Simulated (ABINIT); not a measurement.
# Refractive and group index of zinc-blende GaN from a single-oscillator fit, with a student's error corrected

The spacing of modes in an optical cavity and the delay of a pulse in a waveguide depend on the group index, which needs the slope of the refractive index as well as its value. If the index is known at only two photon energies, a formula with two constants must supply the rest. Here that formula is tried on zinc-blende GaN, a cubic crystal with one index for all directions and a direct gap at the zone centre. The two constants are an oscillator energy $E_0$ and a dispersion energy $E_d$. They are fitted to a computed spectrum at 0.44 and 0.88 eV and tested at 1.32 eV, closer to the edge.

| quantity | symbol | value | unit | origin |
| --- | --- | --- | --- | --- |
| origin of the cell | $\text{cell}$ | relaxed in a database (semilocal DFT) | – | structure |
| k-point mesh of the calculation | $\mathbf{k}$ | 13×13×13 | – | setting of the run |
| Lorentzian broadening of the spectrum | $\eta$ | 0.05 | eV | setting of the run |
| least direct gap | $E_g^{dir}$ | 1.759 | eV | computed [1] |
| first photon energy | $E_a$ | 0.44 | eV | chosen condition |
| ε₁ there | $\varepsilon_a$ | 6.0293 | – | computed [2] |
| second photon energy | $E_b$ | 0.88 | eV | chosen condition |
| ε₁ there | $\varepsilon_b$ | 6.1460 | – | computed [2] |
| photon energy of the prediction | $E_c$ | 1.32 | eV | chosen condition |

[1] Computed: ABINIT 10.8.3, DFT, PBE, plane waves with norm-conserving potentials (PseudoDojo), scalar-relativistic, ground state, bands on a dense mesh and velocity matrix elements.

[2] Computed: ABINIT 10.8.3, DFT, PBE, plane waves with norm-conserving potentials (PseudoDojo), scalar-relativistic, independent-particle linear optical response without local fields.

Constants: $hc$ = 1239.8 eV nm.

## A student's solution (contains a mistake)

> Below the edge the crystal responds like one oscillator, so its index exceeds that of vacuum by
> $$n-1=\frac{E_dE_0}{E_0^2-E^2}.$$
> Then $u=1/(n-1)$ is a straight line in $E^2$, and $E_0^2$ is its intercept divided by minus its slope. With $n=\sqrt{\varepsilon_1}$,
> $$u_a=\frac{1}{\sqrt{6.0293}-1},\qquad u_b=\frac{1}{\sqrt{6.1460}-1},\qquad s_u=\frac{u_a-u_b}{0.8800^2-0.4400^2},$$
> $$E_0=\sqrt{\frac{u_a+s_u\times0.4400^2}{s_u}}=6.04\ \text{eV},$$
> rounding only at the end.

## The tutor's comments: what went wrong

The straight-line method is sound, but it was applied to the wrong quantity. An oscillator in a field adds to the polarisation, and polarisation is proportional to the susceptibility $n^2-1$. The index comes afterwards, through a square root.

Putting the answer back into the oscillator law for $n^2-1$ would have exposed the error. Between the two input energies that law makes $n^2-1$ grow by a fraction of about $(E_b^2-E_a^2)/E_0^2$, which is roughly 1.6 % for 6.04 eV. The data rise by roughly 2.3 %.

A prediction at a third energy is a weaker check if $n-1$ is kept throughout. Two smooth curves in $E^2$ that share two points stay close together a little way beyond them.

## The derivation

The Kramers–Kronig relation ties the real part of the dielectric function to the absorption. Below the edge $\varepsilon_2=0$, so $\varepsilon_1=n^2$ and

$$n^2-1=\frac{2}{\pi}\int\frac{E'\varepsilon_2(E')}{E'^2-E^2}\,dE'.$$

The one drastic approximation is to replace the whole absorption spectrum by a single line, $\varepsilon_2=\tfrac{\pi}{2}E_d\,\delta(E'-E_0)$. This gives the form of Wemple and DiDomenico,

$$n^2-1=\frac{E_dE_0}{E_0^2-E^2},\qquad y\equiv\frac{1}{n^2-1}=\frac{E_0}{E_d}-\frac{E^2}{E_0E_d}.$$

The meaning of $E_0$ follows from expanding both expressions in $E^2$. With $M_{r}=\tfrac{2}{\pi}\int E'^{r}\varepsilon_2\,dE'$, the first two terms agree if

$$\frac{E_d}{E_0}=M_{-1},\qquad \frac{E_d}{E_0^3}=M_{-3},\qquad E_0^2=\frac{M_{-1}}{M_{-3}}.$$

So $E_0$ is an average transition energy in which low energies count heavily.

The sign of the error can also be found in advance. For any spread of absorption lines, the Cauchy–Schwarz inequality makes the second derivative of $y$ with respect to $E^2$ negative. The true curve therefore bends below the straight line outside the two fitted points. The fit gives too large a $y$ there, and too small an index, both towards the edge and at zero energy.

## The working, redone

The two ordinates are

$$y_a=\frac{1}{6.0293-1}=0.19883,\qquad y_b=\frac{1}{6.1460-1}=0.19433.$$

Minus the slope is

$$s=\frac{1}{E_0E_d}=\frac{0.19883-0.19433}{0.8800^2-0.4400^2}=\frac{0.004500}{0.5808}=0.007748\ \text{eV}^{-2}.$$

The small difference in the numerator limits $s$, and with it $E_0$, to about three figures. That is the precision of the arithmetic only; it does not cover the error that the k-point mesh puts into the two inputs. The intercept is

$$y_0=\frac{E_0}{E_d}=0.19883+0.007748\times0.4400^2=0.20033.$$

The two constants follow:

$$E_0=\sqrt{\frac{y_0}{s}}=\sqrt{\frac{0.20033}{0.007748}}=5.08\ \text{eV},$$

$$E_d=\frac{1}{\sqrt{y_0s}}=\frac{1}{\sqrt{0.20033\times0.007748}}=25.4\ \text{eV}.$$

The student's value is 1.19 times too large, and the factor can be understood. With $E^2$ as the variable, the relative growth rate of $n^2-1$ is $2n/(n+1)$ times that of $n-1$, or about 1.4 here. At low energy $E_0^2$ is the inverse of that rate, so the wrong $E_0$ is too large by the root of 1.4.

The oscillator energy is well above the least direct gap:

$$\frac{E_0}{E_g^{dir}}=\frac{5.08}{1.759}=2.89.$$

The static electronic limit is

$$n^2(0)=1+\frac{1}{y_0}=1+\frac{1}{0.20033}=5.992.$$

The prediction at 1.32 eV belongs to the wavelength

$$\lambda_c=\frac{hc}{E_c}=\frac{1239.8\ \text{eV nm}}{1.320\ \text{eV}}=939.2\ \text{nm},$$

and the index there is

$$n_c=\sqrt{1+\frac{1}{0.20033-0.007748\times1.320^2}}=\sqrt{1+\frac{1}{0.1868}}=2.520.$$

Differentiating $1/(n^2-1)=y_0-sE^2$ gives the group index:

$$n_g=n+E\frac{dn}{dE}=n+\frac{(n^2-1)^2sE^2}{n},$$

$$n_g=2.520+\frac{(2.520^2-1)^2\times0.007748\times1.320^2}{2.520}=2.673.$$

| step | symbol | value | unit |
| --- | --- | --- | --- |
| 1/(n² − 1) at the first energy | $y_a$ | 0.19883 | – |
| the same at the second energy | $y_b$ | 0.19433 | – |
| minus the slope against E² | $s$ | 0.007748 | 1/eV² |
| intercept | $y_0$ | 0.20033 | – |
| oscillator energy | $E_0$ | 5.08 | eV |
| dispersion energy | $E_d$ | 25.4 | eV |
| static limit of n² | $n^2(0)$ | 5.992 | – |
| predicted index | $n_c$ | 2.520 | – |
| wavelength of the prediction | $\lambda_c$ | 939.2 | nm |
| group index | $n_g$ | 2.673 | – |
| oscillator energy over the least direct gap | $E_0/E_g^{dir}$ | 2.89 | – |

## Against the full computed spectrum

| quantity | estimate | reference | unit | estimate less reference |
| --- | --- | --- | --- | --- |
| index at the third energy, against the root of the computed ε₁ | 2.520 | 2.532 (a) | – | −0.012 (−0.5 %) |
| group index, against a centred difference of the computed index curve | 2.673 | 2.776 (a) | – | −0.10 (−3.7 %) |
| static limit, against the computed ε∞ (independent particles) | 5.992 | 5.995 (a) | – | −0.0030 (−0.1 %) |
| oscillator energy, beside the highest peak of the computed ε₂ (a related, not identical, quantity) | 5.08 | 7.205 (a) | eV | −2.12 (−29 %) |

(a) Full calculation, as in [2].

The references come from the same PBE independent-particle spectrum as the inputs, so this is a test of the oscillator's shape and not of GaN as measured. The static limit is an easy success, since the lower input already lies close to it. The index at 1.32 eV is a fairer trial, and it is low by only 0.5 %. Both misses have the sign derived above.

The group index hides a larger miss. Its dispersive part, $n_g-n$, is about 0.15 in the fit and about 0.24 in the reference, so the slope is more than a third below the reference. What the fit lacks is the computed absorption near the edge, which it has moved up to 5.08 eV. At 1.32 eV, a given amount of $E'\varepsilon_2$ at the gap adds nearly twenty times as much to $n^2-1$ as the same amount at $E_0$. For the slope the factor is squared, to some three hundred.

The broadening of 0.05 eV matters much less. It changes the contribution of a line at the gap to $n^2-1$ by about one per cent at this distance. The k-point mesh matters more. Its point at the zone centre stands for a whole cell of k-space and puts all the transitions of that cell at the gap, whereas in the crystal they spread upwards from it. This exaggerates the reference slope at 1.32 eV, so part of the miss in the group index belongs to the reference and not to the single oscillator. That part need not be the smaller one: a single mesh cannot show how the miss divides between the two. The inputs suffer as well, though less, because they lie further from the gap. The rise between them is too steep, which makes the fitted $E_0$ and $E_d$ too low for the PBE crystal itself. References from the same mesh cannot reveal this.

The highest absorption peak, at 7.205 eV, is not a target that $E_0$ has missed. The inverse powers in the moments pull the average below the main peak.

## Where the formula holds

The single oscillator is good for the index of a pure, bulk crystal at photon energies well above the lattice vibrations and well below the edge. In this spectrum it still serves for the index at three quarters of the gap, but clearly less well for the group index. How much of that weakness would remain with a converged k-point mesh is left open here. Closer in, a second oscillator or the full integral is needed, and in the real crystal excitons as well. Above the edge the index is complex.

Towards the infrared, the polar lattice lowers the index. In a fit to measured data this would depress the lower point more than the upper one, steepen the line and make $E_0$ too small. At still lower energies the lattice response takes over, so $n^2(0)$ here is not the static permittivity.

Heavy doping adds a free-carrier response that also lowers the infrared index. Heating shifts the edge, and confinement in very thin layers changes the transitions themselves; either calls for a new fit.

The real gap is wider than the PBE one, so real zinc-blende GaN should disperse more weakly at 939 nm than this spectrum does, though excitons return some strength to the edge. The fitted constants describe the spectrum computed on this one mesh; for a real sample the same two-point method should start from measured indices.

Wall times in the study that this comes from, which may hold more runs than are used here (ABINIT, PBE, GaN, 2 atoms, k-mesh 13×13×13, cutoff 90 Ry), on shared hosts:

| run | hardware | wall time |
| --- | --- | --- |
| SCF | 4 MPI ranks of Arm Neoverse N1 | 71 s |
| optical spectrum | 4 threads of Arm Neoverse N1 | 0.75 s |

Each time is that of one step. Some steps read the files of earlier runs, which need not all be listed here.

[Starting structures of one or more of these runs were taken from the Materials Project.]
